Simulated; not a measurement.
# V_O (site 1) in LiLaO2 (P2_1/c), charge 0, part 2 of 2

Aim: the structure, spin and electronic states of V_O (site 1) in LiLaO2 (P2_1/c) with charge 0. The model is a cell of 64 host atoms with 1 O taken out.

Plane-wave PAW DFT, PBEsol; relaxation and single points of a defect supercell.

So far: The starting structure; Geometry, PBEsol.

## Step 3: Single point on the relaxed structure

Level of this step: plane-wave PAW DFT, PBEsol; single point of a neutral defect supercell on the structure relaxed with PBEsol.

Defect states can disperse in a cell of this size, so the energy is taken again at a 2×2×2 shifted mesh, on the relaxed structure. This run also reports how far each state near the gap is spread, and the spin density at the nuclei.

The sampling is now a 2×2×2 shifted mesh.

Input file q0_M2.point/input.yaml:

```yaml
crystal:
  checkpoint: "../q0_M2.relax.run"
  host: checkpoint
basis:
  ecutwfc: 420
  xc_grid: 2
hamiltonian:
  xc: pbesol
kpoints:
  mp_grid: { grid: [2, 2, 2], shift: [0.5, 0.5, 0.5] }
magnetization:
  spin_polarized: true
  initial_magnetization: 2
  spin_locking: { lock_magnetization: hard }
scf:
  occupations: { method: fermi_dirac, width: 0.01 }
  max_iter: 100
output:
  forces: true
  eigenvalues: true
  charged_corrections:
    epsilon: [4.5, 4.58, 4.51]
    static_epsilon: [[20.94, 0.0, 1.74], [0.0, 19.87, 0.0], [1.74, 0.0, 23.55]]
    defect_position: [0.416717, 0.315001, 0.528692]
  eigenstates: { localisation: true }
  populations: true
  efg: {}
  band_densities: [{ bands: [v1, v1] }, { bands: [c1, c1] }]
  write_density: true
  write_potential: true
  volumetric_format: npy
checkpoint:
  read: "../q0_M2.relax.run"
  write: "../q0_M2.point.run"
  compress: false
  write_wavefunctions: false
  write_every: 100000
```

Run with:

```sh
> dft run input.yaml --threads 4 --pin off --max-ram 7536MiB --backend cpu --events-out ev --progress --plain --runs-dir out
```

Numbers of over 12 decimals in the logs are rounded to 6 here.

The log of the run:

```text
[...]
crystal.checkpoint: the structure is that of <dir>, a `relax` run, at its step 15: its result, under pbesol at a charge of 0 e; 63 atoms read, 0 with a starting moment; crystal.structure_sha256 for this input is
La: projections on atomic orbitals take those of the free atom [Kr 4d10] 4f0 5s2 5p6 5d1 6s2, of charge +0.00 (hamiltonian.pseudopotentials.projection_atoms); the dataset's partial waves leave at most 1.9e-5 of an orbital's norm unspanned inside its sphere
La: output.efg is read without spin–orbit coupling, which moves field gradients at and beside such atoms by some per cent and up to a factor of two; PAW files take it under magnetization.noncollinear and magnetization.spin_orbit
[...]
Crystal: 63 atoms, lattice volume = 819.245 Å³
Basis set: ecut = 420 eV, 16015 PW (Γ), exchange–correlation on 150×128×150 points (8 copies of the dense FFT grid, shifted against one another)
Bands: 269, of which v1, the nominal top of the filled ones, is band 205 counted from 1 (204 counted from 0)
Symmetry: 1 space group operations
[...]
k-points: 4 of 8 (time reversal used)
[...]
Starting moments: Σ|m| = 2 μB on 63 of 63 sites; this step starts from the density that it was given
[...]
SCF iter   8: F=-119311.533248 eV  HF=-119311.533248 eV  |F-HF|=2.62e-10  |Δ(HF+E_count)|=   4.80e-9  Δρ=2.07e-7 (↑1.99e-7 ↓2.07e-7)  dr2=1.55e-9  dr2_m=3.36e-11  M=2.000 μB ∫|m|=2.059 μB  ethr=5.17e-12  ⟨swp⟩=7.6  Hψ=10381  notcnv=0
SCF 1 converged in 8 iterations: F = -119311.533248 eV  dr2 = 1.55e-9
[...]
SCF converged after 8 iterations
Stability checked in part: among states of this total moment the steps that led to this state did not find it unstable. No probe was made; neither looks for a lower state of another moment (fixed_total_moment; see scf.lower_state_search)
Magnetization: 2.0000 μB (206.0000 up, 204.0000 down)
Absolute magnetization: 2.0620 μB (∫|ρ↑−ρ↓|, with the PAW one-centre terms)
[...]
Per-site moments (μB) at R_I (Å): [(0.024852, 0.803921), (0.000125544, 0.780403), (0.000967066, 0.786754), [... 60 left out ...]
Free energy (F): -119311.533248 eV
[...]
Internal energy: -119311.533248 eV  (E = F + TS)
E sigma→0 (E₀):  -119311.533248 eV
Fermi energy:    11.947777 (↑ 12.149588, ↓ 10.295701) eV
[...]
--- Forces (eV/Å), atoms counted from 1 ---
  atom   1  Li     0.00466456     0.00880401    -0.00285003
  atom   2  Li     0.00239635     0.00241542     0.00293649
  [... 4 atoms left out ...]
  atom   7  Li     0.01400414     0.00926546     0.00864103
  [... 4 atoms left out ...]
  atom  12  Li     0.00507602     0.00527875    -0.00193197
  [... 4 atoms left out ...]
  atom  17  La     0.02874740     0.00062449     0.00888319
  [... 5 atoms left out ...]
  atom  23  La    -0.03053007     0.02025869     0.02773214
  [... 1 atom left out ...]
  atom  25  La    -0.00937734    -0.01034550    -0.02206041
  [... 14 atoms left out ...]
  atom  40  O     -0.02163334    -0.02234393    -0.00325658
  [... 1 atom left out ...]
  atom  42  O      0.01945278     0.00249185    -0.00381295
  [... 6 atoms left out ...]
  atom  49  O     -0.00938165     0.01012731     0.00885090
  [... 10 atoms left out ...]
  atom  60  O     -0.00627841     0.02048263    -0.00720843
  [... 3 atoms left out ...]
  max |Σ_I F_I| component: 1.22e-5 eV/Å
--- PAW observables at the nuclei: V_zz in 10²¹ V/m², potentials from the cell's mean, atoms counted from 1 ---
  atom   1  Li V_zz =    +0.154763   η = 0.8622   by run symmetry: allowed
            electrostatic potential = -174.054498 V   contact ρ = 93.134824 e/Å³   contact ρ_s (e/Å³): all electrons +0.187892, valence +0.183775
  [... 10 lines on atoms farther from the defect left out ...]
  atom   7  Li V_zz =    -0.249482   η = 0.4603   by run symmetry: allowed
[...]
atom  12  Li V_zz =    -0.065828   η = 0.4301   by run symmetry: allowed
[...]
atom  17  La V_zz =   +15.740273   η = 0.4096   by run symmetry: allowed
[...]
atom  23  La V_zz =   +18.117720   η = 0.4349   by run symmetry: allowed
[...]
atom  25  La V_zz =   -13.118705   η = 0.9754   by run symmetry: allowed
[...]
atom  40  O  V_zz =    +1.445832   η = 0.8330   by run symmetry: allowed
[...]
atom  42  O  V_zz =    +1.091321   η = 0.6243   by run symmetry: allowed
[...]
atom  49  O  V_zz =    +1.782461   η = 0.0522   by run symmetry: allowed
[...]
atom  60  O  V_zz =    +2.143411   η = 0.2547   by run symmetry: allowed
[...]
--- Band table (eV; the first three rows and the last of 8) ---
[...]
[... further k-points left out ...]
--- Löwdin populations: 63 sites ---
  site symbol       q [e]    m [muB]
     0     Li      2.3229     0.1069
     1     Li      2.2597     0.0021
  [... 4 atoms left out ...]
     6     Li      2.3021     0.0677
  [... 4 atoms left out ...]
    11     Li      2.2706     0.0183
  [... 4 atoms left out ...]
    16     La     10.3175     0.2563
  [... 5 atoms left out ...]
    22     La     10.4074     0.5180
  [... 1 atom left out ...]
    24     La     10.3209     0.2905
  [... 14 atoms left out ...]
    39      O      6.6696     0.0034
  [... 1 atom left out ...]
    41      O      6.6303    -0.0027
  [... 6 atoms left out ...]
    48      O      6.7264    -0.0018
  [... 10 atoms left out ...]
    59      O      6.7259     0.0000
  [... 3 atoms left out ...]
  spilling = 0.004695 (of n_electrons = 410.000000)
--- Band densities, each state counted as filled ---
  window                                       electrons  max residual (eV)  cut levels
  bands: [v1, v1]                    1.000000 + 1.000000             2.5e-4           0
  bands: [c1, c1]                    1.000000 + 1.000000             1.2e-4           0
```

It took 3 min on 4 threads of Arm Neoverse V2, shared host; peak memory 4.8 GiB; 11 min of CPU time.

Under PBEsol at a 2×2×2 shifted mesh the largest force component on this structure is 0.03 eV/Å.

States next to the filling edge at the first k-point, on the run's own zero (eigenstates.tsv). The participation number counts the atoms that a state is spread over, of 63; bands count from 0.

```
spin  band  energy (eV)  occupation  participation  largest share on  share
down   198        8.226        1.00           30.8               O51   0.06
down   199        8.272        1.00           32.7               O50   0.07
down   200        8.292        1.00           27.9               O37   0.08
down   201        8.313        1.00           26.7               O51   0.07
down   202        8.423        1.00           23.6               O33   0.11
down   203        8.454        1.00           29.6               O57   0.06
down   204       12.057        0.00           12.2               Li1   0.17
down   205       12.408        0.00           32.5              La23   0.08
down   206       12.617        0.00           38.3              La24   0.07
down   207       12.654        0.00           39.6              La20   0.06
down   208       12.681        0.00           40.9              La32   0.05
  up   200        8.286        1.00           27.8               O37   0.08
  up   201        8.305        1.00           26.8               O51   0.08
  up   202        8.414        1.00           24.0               O33   0.10
  up   203        8.447        1.00           29.4               O57   0.06
  up   204       10.737        1.00            9.4               Li1   0.21
  up   205       11.858        1.00           15.0              La23   0.17
  up   206       12.537        0.00           40.3              La23   0.05
  up   207       12.585        0.00           39.5              La28   0.06
  up   208       12.627        0.00           39.9              La25   0.05
  up   209       12.667        0.00           31.6              La23   0.06
  up   210       12.722        0.00           35.1              La17   0.07
```

Under PBEsol at the first k-point of a 2×2×2 shifted mesh, the highest filled state is spin up, spread over 15 of 63 atoms, and the lowest empty one, 0.20 eV above it, is spin down, spread over 12 of 63 atoms.

Valence electrons by atom (Löwdin), nearest atoms first, with the excess over far atoms of the same element, which can also hold differences between inequivalent host sites (the log counts sites from 0):

```csv
atom,distance from the centre (Å),electrons,excess
Li7,2.16,2.302,0.044
Li1,2.31,2.323,0.065
La23,2.45,10.407,0.157
La25,2.50,10.321,0.070
La17,2.56,10.317,0.067
O40,2.93,6.670,-0.030
Li12,2.94,2.271,0.013
O49,3.07,6.726,0.027
```

The largest moments in the atoms' spheres: La23 0.10, La25 0.06, La17 0.05, La28 0.03, La18 0.03, Li1 0.02 μB.

Isotropic hyperfine couplings from the contact spin densities (Fermi contact term with core polarisation, no dipolar part), the largest:

```csv
atom,isotope,distance from the centre (Å),contact spin density (e/Å³),A (MHz)
La23,139La,2.45,3.28,154.7
La25,139La,2.50,2.73,128.8
La17,139La,2.56,2.25,106.2
Li1,7Li,2.31,0.188,24.2
Li7,7Li,2.16,0.146,18.8
La28,139La,4.02,0.314,14.8
O53,17O,3.28,0.187,-8.4
La18,139La,3.77,0.103,4.8
La22,139La,5.45,0.0990,4.7
O47,17O,4.88,0.0874,-3.9
```

Spin density in the bc plane at fractional x = 0.417, through the centre, with atoms of Li and La and O within 0.45 Å of it.

Ten even steps from '0' (-0.005 e/Å³) to '9' (0.071 e/Å³), each cell a mean:
```
000000000000000000000000000
000000000000000000000000000
000000000000000000000000000
000000000000000000000000000
000000000000000000000000000
000000000011100000000000000
000000012222211110000000000
000001234554311210000011000
001123568876410111000000000
111246799986421110000000000
112357999986421100000000001
112346889876421100000000000
011235788875321000000100000
000135788764100000000000000
000246777642100000000000000
001246665311100000000000000
001345543100000000000000000
001233211000000000000000000
000111000000000000000000000
111000000000000000000000000
011110000100000000000000000
001100000000000000000000000
000000000000000000000000000
000001100000000000000000000
```
Columns run along b (9.6 Å), rows up along c (11.0 Å). Atoms in or near the plane, at fractional coordinates: Li at (0.41, 0.36), La at (0.24, 0.93), La at (0.75, 0.43), O at (0.45, 0.84), O at (0.95, 0.34), O at (0.30, 0.17), O at (0.80, 0.68), O at (0.81, 0.03).

Electrostatic potential energy in the bc plane at fractional x = 0.417, through the centre, with atoms of Li and La and O within 0.45 Å of it. With pseudopotentials it is smooth inside the atoms' cores, unlike the true potential.

Values in eV, 13 rows by 16 columns, each cell a mean:
```
 13  12   1 -28 -28 -25   3  11  11  11  11  12   3   5   9  10
 14  12   2 -15 -14   2   8 -17  -9  12  12  12  11   8   6  11
 12  11  10  10  11  12  10   1   9   9   8  10  12  11  12  13
  0   2  12  13  12  10  10   9   1  -8  -1   9   0 -21   1  11
  5  10  13  13  12  11  11   6  -7 -10   3  11  -4  -8  10  10
 12  12  12  13  13  14  12   9   6   8  10   9   3   0   6  10
 13  12  11  12  13  14  12  10  11  12   7 -15 -26 -29  -3  11
 -3  12  12  13  14  11  -2  -9   8  11   1 -27 -27 -17   6   0
 -4  12  11  12  13   9  -6  -1  11  12   8   1   2   9   9 -17
  7   1   3  10  12   3   8  12   7   7  11  13  13  12  11  11
 -7 -16  -1  10  -6 -26   2   9  -3   5  13  14  12  10  10   6
  0   1   8  11   7   6  10  10  10  12  12  13  11   1   9   8
 11  11   9  -1 -17 -16   3  11  12  11  11  11 -19 -29   4  12
```
Columns run along b (9.6 Å; values clipped at the 3rd and 97th percentile), rows up along c (11.0 Å). Atoms in or near the plane, at fractional coordinates: Li at (0.41, 0.36), La at (0.24, 0.93), La at (0.75, 0.43), O at (0.45, 0.84), O at (0.95, 0.34), O at (0.30, 0.17), O at (0.80, 0.68), O at (0.81, 0.03).

Valence density in the bc plane at fractional x = 0.417, through the centre, with atoms of Li and La and O within 0.45 Å of it. It is the smooth field of the valence electrons, not physical close to the nuclei.

Ten steps, logarithmic in the rise over the least value, from '_' (0.0 e/Å³) to '@' (5.9 e/Å³), each cell a mean:
```
______..==**######**++::::::::::::..::==**##**==::..__
____..::++**######**==--==++++==::....::------::..____
__....::==******++==--++##%%##++::..____..........____
__....::--====--::::==##%%%%**==::____________..______
____....::::......::==++**++==::....______..::::::..__
__....::::::..____..::------::------::..::==++**++--..
::==--::::::..______......::==++++==----++##@@%%**--..
--==::::::..__________..::==++****++--==**%%@@%%++--..
__........________......::==++++++--::--++####++--..__
______________..........::--==----....::--====--::____
__________..........____........____..::==++++==--..__
____............__________________..--++**####**==::__
::::::....____________________....::++**######**==::::
**++--::..__________..==++--....::--**########++--==++
%%**==::..________..++@@%%==..::::--++******++--==**%%
%%++--....________..++##**::......::--====--::--++##@@
++--::::..........::----............::::......::==****
----====--::..::==++++==::......::::::::..____..::----
==++++++==::--++%%%%##++::::====----::..________....::
++****++==--==##@@@@##==::::==--::::....______......--
++++++==::::==**##**==::..__........____..::------::--
------::....--====--::..______________..--++##**++----
....______::--==++==--::____________..--**%%@@%%**--..
________::==**####**++::..________..::==##@@@@%%++::__
```
Columns run along b (9.6 Å), rows up along c (11.0 Å). Atoms in or near the plane, at fractional coordinates: Li at (0.41, 0.36), La at (0.24, 0.93), La at (0.75, 0.43), O at (0.45, 0.84), O at (0.95, 0.34), O at (0.30, 0.17), O at (0.80, 0.68), O at (0.81, 0.03).

From the caveats of place-levels on the PBEsol run of this state at a 2×2×2 shifted mesh, each cut to its opening words:

- charge 0 (2 μB): its displacements don't fall off away from the defect: farther atoms stand 0.055 Å off the host's places

## Step 4: Results

| Item | Value |
| --- | --- |
| charge | 0 |
| total moment | 2.00 μB, locked in the input |
| energy over the lowest state of this charge, uncorrected | 0.39 eV |
| energy gained in the first finished relaxation of this state as set up | 1.12 eV, from the randomly displaced start |
| largest displacement from the ideal sites | 0.75 Å |
| atoms nearest to the centre | Li 2.16, Li 2.31, La 2.45, La 2.50, La 2.56, O 2.93, Li 2.94 Å |
| highest filled state at the first k-point | spin up, spread over 15 of 63 atoms |
| lowest empty state at the first k-point | 0.20 eV above it, spin down, spread over 12 of 63 atoms |
| largest contact hyperfine coupling | 155 MHz (139La, La23) |

At charge 0 the cell relaxes by 1.12 eV from its start (a figure that depends in part on that start) in its first finished relaxation; after the last one (PBEsol) atoms stand up to 0.75 Å from the ideal sites; at the first k-point the highest filled state is spread over 15 of 63 atoms and the lowest empty one lies 0.20 eV above it. place-levels (PBEsol) holds charge 0 at 0 μB (lowest) and 2 μB (0.39 eV over the lowest), and puts (+1/0) at 2.95 eV and (0/−1) at 3.62 eV above the valence top, with a gap of 3.74 eV. Another run of this charge, with another spin or start, lies 0.39 eV lower under PBEsol at a 2×2×2 shifted mesh, so this is not the ground state. The energy fell by 1.118 eV from the randomly displaced start; against the sites as typed, Li1 ends farthest off, by 0.75 Å, once the mean shift is taken out. Limits: PBEsol makes the gap too small and tends to spread out bound carriers; spin–orbit coupling, which can matter with heavy atoms, is left out.

[Logs are printed without paths, hosts, clocks, repeated set-up lines and the standing remarks that a program may print on its own settings, such as how far it seeks lower states.]

[Hosts, paths, dates, database ids (printed as entryN), source tags and the programs' standing remarks are cut or masked in the printed files.]

[A defect's name tells the site on which it was built; relaxed atoms can leave that site.]

[For some hosts the program warned that the k-mesh of the response run may be too coarse for force constants and the static dielectric constant; such warnings are not shown here.]
